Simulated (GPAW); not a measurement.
Entries from a set of simulations; values are calculated unless marked as measured.

```
Dielectric function and optical constants of AgBr
1.0
     0.00000    2.87015    2.87015
     2.87015    0.00000    2.87015
     2.87015    2.87015    0.00000
Ag Br
1 1
Direct
  0.00000 0.00000 0.00000
  0.50000 0.50000 0.50000
# method: DFT, PBE, plane-wave PAW (GPAW data sets), scalar-relativistic, RPA, optical limit
# program: GPAW 26.7.0
# settings: response mesh 10×10×10, line width 0.15 eV, local field cutoff 50 eV, cutoff 500 eV, RPA kernel
# cost: 1 run, 13 s in all on 1 thread of Intel Xeon Platinum 8488C (Sapphire Rapids), shared host (the runs of this entry)
# notes: The database entry behind the starting cell differs from later determinations by our own check (about 0.6 % short of the room-temperature cell). In this version of GPAW the matrix elements of the optical limit are incomplete, which can lower ε − 1 by up to a tenth where first-row anions or d states rule, and shift it by more in d metals. Excitons and phonon-assisted transitions are missing; PBE gaps are as a rule too small, which pulls the onset down and ε∞ up. Distinct maxima of Im ε, read by a parabola through the highest points, lie at 4.40 eV (11), 6.29 eV (4.4), 7.88 eV (4.1) and 9.69 eV (3.0).
# electronic dielectric constant ε∞, mean over x, y and z (by symmetry where fewer were run) (RPA): 5.76
# main peak of Im epsilon, first axis: 4.40 eV
```

[Machine, clock and banner lines and Python warnings are left out of the logs.]

[Logs are printed without paths, hosts, clocks, repeated set-up lines and the standing remarks that a program may print on its own settings, such as how far it seeks lower states.]

[Hosts, paths, dates, database ids (printed as entryN), source tags and the programs' standing remarks are cut or masked in the printed files.]
